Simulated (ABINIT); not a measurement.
## AlN (scaled on purpose to 0.92 of the tabulated volume): electron–phonon self-energy of the band edges in ABINIT

Aim: the zero-point and thermal shift of the gap of AlN (scaled on purpose to 0.92 of the tabulated volume) in non-adiabatic Allen–Heine–Cardona theory.

Method: DFT LDA, scalar-relativistic, plane waves, PseudoDojo norm-conserving pseudopotentials, in ABINIT 10.8.3.

This is a report of a sequence of runs, with most program output left out.

## Step 1: Starting point

The structure is cubic, space group Fm-3m (No. 225). Conventional cell: a = 3.957 Å, b = 3.957 Å, c = 3.957 Å, α = 90.00°, β = 90.00°, γ = 90.00°. Nearest to Al lie 6 N at 1.98 Å. Nearest to N lie 6 Al at 1.98 Å. Farther neighbours and most contacts between anions are not listed.

## Step 2: Ground state

The ground state, with its potential written out for the Sternheimer part of the self-energy.

File gs.abi:

```
# ground state
tolvrs 1.0d-16
prtden 1
prtwf 1

# basis, mesh and filling
ecut 42.0
ngkpt 8 8 8
nshiftk 1
shiftk 0.0 0.0 0.0
istwfk *1
occopt 1
nband 4
nstep 100
diemac 9.0
prtebands 0
prtgsr 0

# cell and atoms
acell 5.288161101 5.288161101 5.288161101
rprim 
    -0.7071067812 0.0 0.7071067812
    0.0 0.7071067812 0.7071067812
    -0.7071067812 0.7071067812 0.0
ntypat 2
znucl 13 7
natom 2
typat 1 2
xred 
    0.5 0.5 0.5
    0.0 0.0 0.0
pp_dirpath "./pseudo"
pseudos "Al.upf, N.upf"

prtpot 1
```

Started as:

```console
$ OMP_NUM_THREADS=1 mpirun -n 4 abinit gs.abi > gs.log
```

It took 2.5 s on 4 MPI ranks of Arm Neoverse V2, shared host; peak memory 0.07 GiB; 9.7 s of CPU time.

This step gave:

```yaml
free_energy: -349.2835 eV
volume_per_atom: 7.748 Å³
pressure: 10.25 GPa
```

The run ends at a pressure of 10.25 GPa.

## Step 3: Phonons and first-order potentials

Phonons and first-order potentials on the 4×4×4 mesh, with the field response for the long-range dipole terms.

File dfpt.abi:

```
ndtset 9

# common to the responses
getwfk_filepath "gso_WFK"
nqpt 1
kptopt 3
rfphon 1
rfatpol 1 2
rfdir 1 1 1
tolvrs 1.0d-08
prtpot 1
prtwf 0
prepgkk 0

# d/dk
qpt1 0.0 0.0 0.0
kptopt1 2
rfphon1 0
rfelfd1 2
iscf1 -3
tolvrs1 0.0
tolwfr1 1.0d-18
prtwf1 1
prtpot1 0

# zone centre: displacements and field
qpt2 0.0 0.0 0.0
kptopt2 2
rfelfd2 3
getddk2 1

# the other wavevectors
qpt3 0.25 0.0 0.0
qpt4 0.5 0.0 0.0
qpt5 0.25 0.25 0.0
qpt6 0.5 0.25 0.0
qpt7 -0.25 0.25 0.0
qpt8 0.5 0.5 0.0
qpt9 -0.25 0.5 0.25
getwfq_filepath3 "gso_WFK"
getwfq_filepath4 "gso_WFK"
getwfq_filepath5 "gso_WFK"
getwfq_filepath6 "gso_WFK"
getwfq_filepath7 "gso_WFK"
getwfq_filepath8 "gso_WFK"
getwfq_filepath9 "gso_WFK"

# basis, mesh and filling
ecut 42.0
ngkpt 8 8 8
nshiftk 1
shiftk 0.0 0.0 0.0
istwfk *1
occopt 1
nband 4
nstep 100
diemac 9.0
prtebands 0
prtgsr 0

# cell and atoms
acell 5.288161101 5.288161101 5.288161101
rprim 
    -0.7071067812 0.0 0.7071067812
    0.0 0.7071067812 0.7071067812
    -0.7071067812 0.7071067812 0.0
ntypat 2
znucl 13 7
natom 2
typat 1 2
xred 
    0.5 0.5 0.5
    0.0 0.0 0.0
pp_dirpath "./pseudo"
pseudos "Al.upf, N.upf"
```

Started as:

```console
$ OMP_NUM_THREADS=1 mpirun -n 4 abinit dfpt.abi > dfpt.log
```

The job ended after 4.7 min (4 MPI ranks; peak memory 0.12 GiB; 19 min of CPU time).

ε∞:

```
4.89 0.00 0.00
0.00 4.89 0.00
0.00 0.00 4.89
```

The ε∞ is isotropic, 4.89.

## Step 4: Bands for the sum, k-mesh 4×4×4

The sum over wavevectors needs wavefunctions at k + q, with a few empty bands.

File nscf4_14.abi:

```
# bands on the mesh of the sum
iscf -2
getden_filepath "gso_DEN"
tolwfr 1.0d-16
nbdbuf 4
prtwf 1

# basis, mesh and filling
ecut 42.0
ngkpt 4 4 4
nshiftk 1
shiftk 0.0 0.0 0.0
istwfk *1
occopt 1
nband 18
nstep 100
diemac 9.0
prtebands 0
prtgsr 0

# cell and atoms
acell 5.288161101 5.288161101 5.288161101
rprim 
    -0.7071067812 0.0 0.7071067812
    0.0 0.7071067812 0.7071067812
    -0.7071067812 0.7071067812 0.0
ntypat 2
znucl 13 7
natom 2
typat 1 2
xred 
    0.5 0.5 0.5
    0.0 0.0 0.0
pp_dirpath "./pseudo"
pseudos "Al.upf, N.upf"
```

Started as:

```console
$ OMP_NUM_THREADS=1 mpirun -n 4 abinit nscf4_14.abi > nscf4_14.log
```

The job ended after 2.2 s (4 MPI ranks; peak memory 0.06 GiB; 8.4 s of CPU time).

Numbers from this step:

```yaml
gap_on_the_mesh_of_this_run: 5.112 eV
```

## Step 5: Self-energy, k-mesh 4×4×4, fine mesh 4×4×4

The Fan–Migdal and Debye–Waller terms at the band edges. High empty bands enter by the Sternheimer equation, and the divergence of polar coupling at the zone centre is integrated analytically.

File eph_q4.abi:

```
# electron-phonon self-energy
optdriver 7
eph_task 4
getddb_filepath "merged_DDB"
getdvdb_filepath "merged_DVDB"
getwfk_filepath "nscf4_14o_WFK"
getpot_filepath "gso_POT"
ddb_ngqpt 4 4 4
eph_ngqpt_fine 4 4 4
eph_stern 1
eph_intmeth 1
zcut 0.01 eV
tmesh 0.0 100.0 9
gw_qprange 0
symsigma 1
eph_frohl_ntheta 12
nfreqsp 241
freqspmax 2.4 eV
prtphdos 0
mixprec 1
boxcutmin 1.1
tolwfr 1.0d-14

# basis, mesh and filling
ecut 42.0
ngkpt 4 4 4
nshiftk 1
shiftk 0.0 0.0 0.0
istwfk *1
occopt 1
nband 14
nstep 100
diemac 9.0
prtebands 0
prtgsr 0

# cell and atoms
acell 5.288161101 5.288161101 5.288161101
rprim 
    -0.7071067812 0.0 0.7071067812
    0.0 0.7071067812 0.7071067812
    -0.7071067812 0.7071067812 0.0
ntypat 2
znucl 13 7
natom 2
typat 1 2
xred 
    0.5 0.5 0.5
    0.0 0.0 0.0
pp_dirpath "./pseudo"
pseudos "Al.upf, N.upf"
```

File mrgddb.in:

```
merged_DDB
merged
8
dfpto_DS2_DDB
dfpto_DS3_DDB
dfpto_DS4_DDB
dfpto_DS5_DDB
dfpto_DS6_DDB
dfpto_DS7_DDB
dfpto_DS8_DDB
dfpto_DS9_DDB
```

File mrgdv.in:

```
merged_DVDB
merged
28
dfpto_DS2_POT1
dfpto_DS2_POT4
dfpto_DS3_POT1
dfpto_DS3_POT2
dfpto_DS3_POT4
dfpto_DS3_POT5
dfpto_DS4_POT1
dfpto_DS4_POT2
dfpto_DS4_POT4
dfpto_DS4_POT5
dfpto_DS5_POT1
dfpto_DS5_POT4
dfpto_DS6_POT1
dfpto_DS6_POT2
dfpto_DS6_POT3
dfpto_DS6_POT4
dfpto_DS6_POT5
dfpto_DS6_POT6
dfpto_DS7_POT1
dfpto_DS7_POT3
dfpto_DS7_POT4
dfpto_DS7_POT6
dfpto_DS8_POT1
dfpto_DS8_POT4
dfpto_DS9_POT1
dfpto_DS9_POT2
dfpto_DS9_POT4
dfpto_DS9_POT5
```

Started as:

```console
$ OMP_NUM_THREADS=1 mpirun -n 4 abinit eph_q4.abi > eph_q4.log
```

Wall time 3.3 s (4 MPI ranks); peak memory 0.08 GiB; 13 s of CPU time.

Bands 1 to 4 are filled; E_QP and Z are left blank where the level sits near a pole and the linearised equation fails. Self energy, by row:

| T (K) | k1 | k2 | k3 | band | E_KS (eV) | E_QP (eV) | E_QP - E_KS (eV) | Re Sigma(E_KS) (eV) | Im Sigma(E_KS) (eV) | Z | Fan-Migdal (eV) | Debye-Waller (eV) |
| --- | --- | --- | --- | --- | --- | --- | --- | --- | --- | --- | --- | --- |
| 0 | 0 | 0 | 0 | 2 | 10.3 | 10.59 | 0.283 | 0.307 | -0.001 | 0.924 | -2.264 | 2.571 |
| 0 | 0 | 0 | 0 | 3 | 10.3 | 10.59 | 0.283 | 0.307 | -0.001 | 0.924 | -2.264 | 2.571 |
| 0 | 0 | 0 | 0 | 4 | 10.3 | 10.59 | 0.283 | 0.307 | -0.001 | 0.924 | -2.264 | 2.571 |
| 0 | 0 | 0 | 0 | 5 | 17.03 | - | - | -0.419 | -0.012 | - | -0.732 | 0.313 |
| 300 | 0 | 0 | 0 | 2 | 10.3 | 10.59 | 0.284 | 0.312 | -0.001 | 0.912 | -2.72 | 3.032 |
| 300 | 0 | 0 | 0 | 3 | 10.3 | 10.59 | 0.284 | 0.312 | -0.001 | 0.912 | -2.72 | 3.032 |
| 300 | 0 | 0 | 0 | 4 | 10.3 | 10.59 | 0.284 | 0.312 | -0.001 | 0.912 | -2.72 | 3.032 |
| 300 | 0 | 0 | 0 | 5 | 17.03 | - | - | -0.451 | -0.014 | - | -0.829 | 0.378 |
| 600 | 0 | 0 | 0 | 2 | 10.3 | 10.59 | 0.292 | 0.334 | -0.001 | 0.873 | -4.18 | 4.515 |
| 600 | 0 | 0 | 0 | 3 | 10.3 | 10.59 | 0.292 | 0.334 | -0.001 | 0.873 | -4.18 | 4.515 |
| 600 | 0 | 0 | 0 | 4 | 10.3 | 10.59 | 0.292 | 0.334 | -0.001 | 0.873 | -4.18 | 4.515 |
| 600 | 0 | 0 | 0 | 5 | 17.03 | - | - | -0.567 | -0.019 | - | -1.139 | 0.572 |
| 0 | 0.5 | 0.5 | 0 | 3 | 7.324 | 7.539 | 0.215 | 0.235 | -0.001 | 0.917 | -1.504 | 1.738 |
| 0 | 0.5 | 0.5 | 0 | 4 | 7.324 | 7.539 | 0.215 | 0.235 | -0.001 | 0.917 | -1.504 | 1.738 |
| 0 | 0.5 | 0.5 | 0 | 5 | 15.41 | 15.11 | -0.308 | -0.315 | 0 | 0.975 | -0.429 | 0.114 |
| 300 | 0.5 | 0.5 | 0 | 3 | 7.324 | 7.534 | 0.211 | 0.233 | -0.001 | 0.905 | -1.82 | 2.053 |
| 300 | 0.5 | 0.5 | 0 | 4 | 7.324 | 7.534 | 0.211 | 0.233 | -0.001 | 0.905 | -1.82 | 2.053 |
| 300 | 0.5 | 0.5 | 0 | 5 | 15.41 | 15.1 | -0.317 | -0.327 | 0 | 0.971 | -0.485 | 0.158 |
| 600 | 0.5 | 0.5 | 0 | 3 | 7.324 | 7.521 | 0.197 | 0.227 | -0.002 | 0.869 | -2.833 | 3.06 |
| 600 | 0.5 | 0.5 | 0 | 4 | 7.324 | 7.521 | 0.197 | 0.227 | -0.002 | 0.869 | -2.833 | 3.06 |
| 600 | 0.5 | 0.5 | 0 | 5 | 15.41 | 15.07 | -0.347 | -0.363 | 0 | 0.957 | -0.626 | 0.263 |

Non-adiabatic Allen-Heine-Cardona theory, fixed cell. The shift of the fundamental gap, on the mass shell by temperature:

| temperature (K) | shift of the fundamental gap, on the mass shell (meV) |
| --- | --- |
| 0 | -622 |
| 100 | -623 |
| 200 | -627 |
| 300 | -639 |
| 400 | -655 |
| 500 | -674 |
| 600 | -697 |
| 700 | -721 |
| 800 | -745 |

## Step 6: Self-energy, k-mesh 8×8×8, fine mesh 8×8×8

A denser mesh for the sum, with the potentials interpolated from the coarse one.

eph_q8.abi, as its differences from eph_q4.abi of step 5:

```diff
@@ -5,6 +5,6 @@
 getdvdb_filepath "merged_DVDB"
-getwfk_filepath "nscf4_14o_WFK"
+getwfk_filepath "nscf8_14o_WFK"
 getpot_filepath "gso_POT"
 ddb_ngqpt 4 4 4
-eph_ngqpt_fine 4 4 4
+eph_ngqpt_fine 8 8 8
 eph_stern 1
@@ -25,3 +25,3 @@
 ecut 42.0
-ngkpt 4 4 4
+ngkpt 8 8 8
 nshiftk 1
```

Started as:

```console
$ OMP_NUM_THREADS=1 mpirun -n 4 abinit eph_q8.abi > eph_q8.log
```

Run time: 6.2 s. Hardware: 4 MPI ranks; peak memory 0.08 GiB.

Bands 1 to 4 are filled; E_QP and Z are left blank where the level sits near a pole and the linearised equation fails. Self energy, by row:

| T (K) | k1 | k2 | k3 | band | E_KS (eV) | E_QP (eV) | E_QP - E_KS (eV) | Re Sigma(E_KS) (eV) | Im Sigma(E_KS) (eV) | Z | Fan-Migdal (eV) | Debye-Waller (eV) |
| --- | --- | --- | --- | --- | --- | --- | --- | --- | --- | --- | --- | --- |
| 0 | 0 | 0 | 0 | 2 | 10.3 | 10.48 | 0.182 | 0.216 | -0.002 | 0.844 | -2.399 | 2.615 |
| 0 | 0 | 0 | 0 | 3 | 10.3 | 10.48 | 0.182 | 0.216 | -0.002 | 0.844 | -2.399 | 2.615 |
| 0 | 0 | 0 | 0 | 4 | 10.3 | 10.48 | 0.182 | 0.216 | -0.002 | 0.844 | -2.399 | 2.615 |
| 0 | 0 | 0 | 0 | 5 | 17.03 | 16.79 | -0.24 | -0.368 | -0.005 | 0.654 | -0.686 | 0.319 |
| 300 | 0 | 0 | 0 | 2 | 10.3 | 10.48 | 0.183 | 0.225 | -0.002 | 0.814 | -2.954 | 3.178 |
| 300 | 0 | 0 | 0 | 3 | 10.3 | 10.48 | 0.183 | 0.225 | -0.002 | 0.814 | -2.954 | 3.178 |
| 300 | 0 | 0 | 0 | 4 | 10.3 | 10.48 | 0.183 | 0.225 | -0.002 | 0.814 | -2.954 | 3.178 |
| 300 | 0 | 0 | 0 | 5 | 17.03 | 16.71 | -0.322 | -0.411 | -0.014 | 0.783 | -0.808 | 0.396 |
| 600 | 0 | 0 | 0 | 2 | 10.3 | 10.49 | 0.186 | 0.265 | -0.004 | 0.7 | -4.534 | 4.799 |
| 600 | 0 | 0 | 0 | 3 | 10.3 | 10.49 | 0.186 | 0.265 | -0.004 | 0.7 | -4.534 | 4.799 |
| 600 | 0 | 0 | 0 | 4 | 10.3 | 10.49 | 0.186 | 0.265 | -0.004 | 0.7 | -4.534 | 4.799 |
| 600 | 0 | 0 | 0 | 5 | 17.03 | - | - | -0.56 | -0.052 | - | -1.168 | 0.608 |
| 0 | 0.5 | 0.5 | 0 | 3 | 7.324 | - | - | -0.074 | -0.06 | - | -1.842 | 1.768 |
| 0 | 0.5 | 0.5 | 0 | 4 | 7.324 | - | - | -0.074 | -0.06 | - | -1.842 | 1.768 |
| 0 | 0.5 | 0.5 | 0 | 5 | 15.41 | 15.21 | -0.206 | -0.217 | -0.001 | 0.95 | -0.333 | 0.117 |
| 300 | 0.5 | 0.5 | 0 | 3 | 7.324 | - | - | -0.083 | -0.062 | - | -2.235 | 2.152 |
| 300 | 0.5 | 0.5 | 0 | 4 | 7.324 | - | - | -0.083 | -0.062 | - | -2.235 | 2.152 |
| 300 | 0.5 | 0.5 | 0 | 5 | 15.41 | 15.2 | -0.218 | -0.231 | -0.001 | 0.944 | -0.398 | 0.167 |
| 600 | 0.5 | 0.5 | 0 | 3 | 7.324 | - | - | -0.116 | -0.074 | - | -3.368 | 3.252 |
| 600 | 0.5 | 0.5 | 0 | 4 | 7.324 | - | - | -0.116 | -0.074 | - | -3.368 | 3.252 |
| 600 | 0.5 | 0.5 | 0 | 5 | 15.41 | 15.16 | -0.256 | -0.278 | -0.001 | 0.921 | -0.559 | 0.281 |

Non-adiabatic Allen-Heine-Cardona theory, fixed cell. Table of shift of the fundamental gap, on the mass shell by temperature:

| temperature (K) | shift of the fundamental gap, on the mass shell (meV) |
| --- | --- |
| 0 | -433 |
| 100 | -433 |
| 200 | -440 |
| 300 | -456 |
| 400 | -479 |
| 500 | -509 |
| 600 | -543 |
| 700 | -579 |
| 800 | -619 |

On the mass shell the zero-point shift moves by +189 meV from the mesh before.

## Step 7: The electron–phonon self-energy, k-mesh 16×16×16, fine mesh 16×16×16

eph_q16.abi, as its differences from eph_q8.abi of step 6:

```diff
@@ -5,6 +5,6 @@
 getdvdb_filepath "merged_DVDB"
-getwfk_filepath "nscf8_14o_WFK"
+getwfk_filepath "nscf16_14o_WFK"
 getpot_filepath "gso_POT"
 ddb_ngqpt 4 4 4
-eph_ngqpt_fine 8 8 8
+eph_ngqpt_fine 16 16 16
 eph_stern 1
@@ -25,3 +25,3 @@
 ecut 42.0
-ngkpt 8 8 8
+ngkpt 16 16 16
 nshiftk 1
```

Started as:

```console
$ OMP_NUM_THREADS=1 mpirun -n 4 abinit eph_q16.abi > eph_q16.log
```

It took 24 s on 4 MPI ranks; peak memory 0.1 GiB; 94 s of CPU time.

Bands 1 to 4 are filled; E_QP and Z are left blank where the level sits near a pole and the linearised equation fails. Self energy, by row:

| T (K) | k1 | k2 | k3 | band | E_KS (eV) | E_QP (eV) | E_QP - E_KS (eV) | Re Sigma(E_KS) (eV) | Im Sigma(E_KS) (eV) | Z | Fan-Migdal (eV) | Debye-Waller (eV) |
| --- | --- | --- | --- | --- | --- | --- | --- | --- | --- | --- | --- | --- |
| 0 | 0 | 0 | 0 | 2 | 10.3 | 10.44 | 0.137 | 0.189 | -0.004 | 0.726 | -2.439 | 2.628 |
| 0 | 0 | 0 | 0 | 3 | 10.3 | 10.44 | 0.137 | 0.189 | -0.004 | 0.726 | -2.439 | 2.628 |
| 0 | 0 | 0 | 0 | 4 | 10.3 | 10.44 | 0.137 | 0.189 | -0.004 | 0.726 | -2.439 | 2.628 |
| 0 | 0 | 0 | 0 | 5 | 17.03 | - | - | -0.342 | -0.017 | - | -0.663 | 0.32 |
| 300 | 0 | 0 | 0 | 2 | 10.3 | 10.44 | 0.134 | 0.199 | -0.005 | 0.672 | -3.063 | 3.262 |
| 300 | 0 | 0 | 0 | 3 | 10.3 | 10.44 | 0.134 | 0.199 | -0.005 | 0.672 | -3.063 | 3.262 |
| 300 | 0 | 0 | 0 | 4 | 10.3 | 10.44 | 0.134 | 0.199 | -0.005 | 0.672 | -3.063 | 3.262 |
| 300 | 0 | 0 | 0 | 5 | 17.03 | - | - | -0.383 | -0.024 | - | -0.789 | 0.407 |
| 600 | 0 | 0 | 0 | 2 | 10.3 | 10.42 | 0.121 | 0.237 | -0.01 | 0.508 | -4.729 | 4.966 |
| 600 | 0 | 0 | 0 | 3 | 10.3 | 10.42 | 0.121 | 0.237 | -0.01 | 0.508 | -4.729 | 4.966 |
| 600 | 0 | 0 | 0 | 4 | 10.3 | 10.42 | 0.121 | 0.237 | -0.01 | 0.508 | -4.729 | 4.966 |
| 600 | 0 | 0 | 0 | 5 | 17.03 | - | - | -0.526 | -0.048 | - | -1.155 | 0.629 |
| 0 | 0.5 | 0.5 | 0 | 3 | 7.324 | - | - | 0.118 | -0.133 | - | -1.659 | 1.777 |
| 0 | 0.5 | 0.5 | 0 | 4 | 7.324 | - | - | 0.118 | -0.133 | - | -1.659 | 1.777 |
| 0 | 0.5 | 0.5 | 0 | 5 | 15.41 | 15.26 | -0.158 | -0.18 | -0.001 | 0.88 | -0.298 | 0.118 |
| 300 | 0.5 | 0.5 | 0 | 3 | 7.324 | - | - | 0.116 | -0.148 | - | -2.093 | 2.209 |
| 300 | 0.5 | 0.5 | 0 | 4 | 7.324 | - | - | 0.116 | -0.148 | - | -2.093 | 2.209 |
| 300 | 0.5 | 0.5 | 0 | 5 | 15.41 | 15.25 | -0.164 | -0.198 | -0.003 | 0.831 | -0.37 | 0.172 |
| 600 | 0.5 | 0.5 | 0 | 3 | 7.324 | - | - | 0.109 | -0.211 | - | -3.257 | 3.366 |
| 600 | 0.5 | 0.5 | 0 | 4 | 7.324 | - | - | 0.109 | -0.211 | - | -3.257 | 3.366 |
| 600 | 0.5 | 0.5 | 0 | 5 | 15.41 | 15.26 | -0.151 | -0.269 | -0.013 | 0.563 | -0.559 | 0.29 |

Non-adiabatic Allen-Heine-Cardona theory, fixed cell. The shift of the fundamental gap, on the mass shell by temperature:

| temperature (K) | shift of the fundamental gap, on the mass shell (meV) |
| --- | --- |
| 0 | -369 |
| 100 | -371 |
| 200 | -379 |
| 300 | -397 |
| 400 | -426 |
| 500 | -463 |
| 600 | -506 |
| 700 | -553 |
| 800 | -602 |

On the mass shell the zero-point shift moves by +64 meV from the mesh before.

## Step 8: Bands for the sum, k-mesh 24×24×24

The geometry of step 4 again, with the k-mesh changed.

nscf24_14.abi, as its differences from nscf4_14.abi of step 4:

```diff
@@ -9,3 +9,3 @@
 ecut 42.0
-ngkpt 4 4 4
+ngkpt 24 24 24
 nshiftk 1
```

The mesh is denser.

Started as:

```console
$ OMP_NUM_THREADS=1 mpirun -n 4 abinit nscf24_14.abi > nscf24_14.log
```

Wall time 30 s (4 MPI ranks); peak memory 0.1 GiB; 2 min of CPU time.

## Step 9: The electron–phonon self-energy, k-mesh 24×24×24, fine mesh 24×24×24

eph_q24.abi, as its differences from eph_q16.abi of step 7:

```diff
@@ -5,6 +5,6 @@
 getdvdb_filepath "merged_DVDB"
-getwfk_filepath "nscf16_14o_WFK"
+getwfk_filepath "nscf24_14o_WFK"
 getpot_filepath "gso_POT"
 ddb_ngqpt 4 4 4
-eph_ngqpt_fine 16 16 16
+eph_ngqpt_fine 24 24 24
 eph_stern 1
@@ -25,3 +25,3 @@
 ecut 42.0
-ngkpt 16 16 16
+ngkpt 24 24 24
 nshiftk 1
```

Started as:

```console
$ OMP_NUM_THREADS=1 mpirun -n 4 abinit eph_q24.abi > eph_q24.log
```

Elapsed: 65 s, on 4 MPI ranks; peak memory 0.15 GiB.

Bands 1 to 4 are filled; E_QP and Z are left blank where the level sits near a pole and the linearised equation fails. Self energy, by row:

| T (K) | k1 | k2 | k3 | band | E_KS (eV) | E_QP (eV) | E_QP - E_KS (eV) | Re Sigma(E_KS) (eV) | Im Sigma(E_KS) (eV) | Z | Fan-Migdal (eV) | Debye-Waller (eV) |
| --- | --- | --- | --- | --- | --- | --- | --- | --- | --- | --- | --- | --- |
| 0 | 0 | 0 | 0 | 2 | 10.3 | 10.43 | 0.124 | 0.186 | -0.005 | 0.669 | -2.445 | 2.631 |
| 0 | 0 | 0 | 0 | 3 | 10.3 | 10.43 | 0.124 | 0.186 | -0.005 | 0.669 | -2.445 | 2.631 |
| 0 | 0 | 0 | 0 | 4 | 10.3 | 10.43 | 0.124 | 0.186 | -0.005 | 0.669 | -2.445 | 2.631 |
| 0 | 0 | 0 | 0 | 5 | 17.03 | 16.8 | -0.233 | -0.331 | -0.017 | 0.705 | -0.652 | 0.321 |
| 300 | 0 | 0 | 0 | 2 | 10.3 | 10.43 | 0.13 | 0.196 | -0.009 | 0.665 | -3.095 | 3.291 |
| 300 | 0 | 0 | 0 | 3 | 10.3 | 10.43 | 0.13 | 0.196 | -0.009 | 0.665 | -3.095 | 3.291 |
| 300 | 0 | 0 | 0 | 4 | 10.3 | 10.43 | 0.13 | 0.196 | -0.009 | 0.665 | -3.095 | 3.291 |
| 300 | 0 | 0 | 0 | 5 | 17.03 | 16.68 | -0.351 | -0.371 | -0.025 | 0.948 | -0.781 | 0.41 |
| 600 | 0 | 0 | 0 | 2 | 10.3 | 10.53 | 0.224 | 0.232 | -0.031 | 0.967 | -4.791 | 5.023 |
| 600 | 0 | 0 | 0 | 3 | 10.3 | 10.53 | 0.224 | 0.232 | -0.031 | 0.967 | -4.791 | 5.023 |
| 600 | 0 | 0 | 0 | 4 | 10.3 | 10.53 | 0.224 | 0.232 | -0.031 | 0.967 | -4.791 | 5.023 |
| 600 | 0 | 0 | 0 | 5 | 17.03 | - | - | -0.521 | -0.082 | - | -1.158 | 0.637 |
| 0 | 0.5 | 0.5 | 0 | 3 | 7.324 | - | - | 0.128 | -0.153 | - | -1.651 | 1.779 |
| 0 | 0.5 | 0.5 | 0 | 4 | 7.324 | - | - | 0.128 | -0.153 | - | -1.651 | 1.779 |
| 0 | 0.5 | 0.5 | 0 | 5 | 15.41 | 15.27 | -0.143 | -0.174 | -0.002 | 0.824 | -0.292 | 0.118 |
| 300 | 0.5 | 0.5 | 0 | 3 | 7.324 | - | - | 0.125 | -0.172 | - | -2.103 | 2.228 |
| 300 | 0.5 | 0.5 | 0 | 4 | 7.324 | - | - | 0.125 | -0.172 | - | -2.103 | 2.228 |
| 300 | 0.5 | 0.5 | 0 | 5 | 15.41 | 15.26 | -0.159 | -0.19 | -0.003 | 0.837 | -0.364 | 0.173 |
| 600 | 0.5 | 0.5 | 0 | 3 | 7.324 | - | - | 0.127 | -0.234 | - | -3.278 | 3.404 |
| 600 | 0.5 | 0.5 | 0 | 4 | 7.324 | - | - | 0.127 | -0.234 | - | -3.278 | 3.404 |
| 600 | 0.5 | 0.5 | 0 | 5 | 15.41 | - | - | -0.243 | -0.014 | - | -0.536 | 0.293 |

Non-adiabatic Allen-Heine-Cardona theory, fixed cell. Table of shift of the fundamental gap, on the mass shell by temperature:

| temperature (K) | shift of the fundamental gap, on the mass shell (meV) |
| --- | --- |
| 0 | -360 |
| 100 | -362 |
| 200 | -370 |
| 300 | -386 |
| 400 | -411 |
| 500 | -441 |
| 600 | -475 |
| 700 | -511 |
| 800 | -549 |

On the mass shell the zero-point shift moves by +9 meV from the mesh before.

[end of part 1 of 2]

[Launcher and loader lines and one remark on files are left out of these logs.]

[Logs are printed without paths, hosts, clocks, repeated set-up lines and the standing remarks that a program may print on its own settings, such as how far it seeks lower states.]

[Hosts, paths, dates, database ids (printed as entryN), source tags and the programs' standing remarks are cut or masked in the printed files.]
